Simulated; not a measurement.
Consider InF3 (R-3c).

```
In F
1.0
     2.70515    1.56182    4.79250
    -2.70515    1.56182    4.79250
     0.00000   -3.12364    4.79250
In F
2 6
Direct
  0.00000 0.00000 0.00000
  0.50000 0.50000 0.50000
  0.85840 0.64160 0.25000
  0.25000 0.85840 0.64160
  0.64160 0.25000 0.85840
  0.14160 0.35840 0.75000
  0.75000 0.14160 0.35840
  0.35840 0.75000 0.14160
```

The cell and positions come from the Crystallography Open Database and are kept as given unless a step says otherwise.

Gaps computed with an electronic-structure code without a self-energy: LDA 4.24 eV and HSE06+SOC 6.57 eV.

Estimate the G0W0@LDA gap with 4×4×4 mesh, 2043 empty bands, screening to 380 eV, hard PAW files.

About 7.87 eV: on its mesh the run moves the gap from 4.24 eV by +3.64 eV. A band edge moves to another state on the way. Bands and cutoff are finite, so the gap is not at the basis limit. The miss can reach some tenths of an eV and take either sign; the mesh is an error of its own. The many-body steps are scalar-relativistic: spin-orbit coupling is not in them.

Measured cost of the runs behind these results (InF3, 8 atoms), all on 1 × NVIDIA H100 80GB HBM3 (shared by up to 3 runs) with 4 threads of AMD EPYC 7R13 (Zen 3), shared host:

| run | level | k-mesh | cutoff | empty bands | screening cutoff | frequencies | wall time |
| --- | --- | --- | --- | --- | --- | --- | --- |
| SCF and bands | LDA | 6×6×6 | 420 eV | – | – | – | 6.9 s |
| G0W0 | LDA | 4×4×4 | 1050 eV | 2043 | 380 eV | contour deformation | 4.7 min |
| SCF and bands | HSE06, spin-orbit | 4×4×4 | 420 eV | – | – | – | 50 s |

[Paths, hosts, dates, memory and timing lines, banners, echoed tables and standing remarks are left out of the program output.]

[Logs are printed without paths, hosts, clocks, repeated set-up lines and the standing remarks that a program may print on its own settings, such as how far it seeks lower states.]

[Runs of the session that timed out or met a known fault of the program may be left out.]

[Cells called generated may have been cut or substituted from an entry of the Crystallography Open Database or the Materials Project.]

[Hosts, paths, dates, database ids (printed as entryN), source tags and the programs' standing remarks are cut or masked in the printed files.]
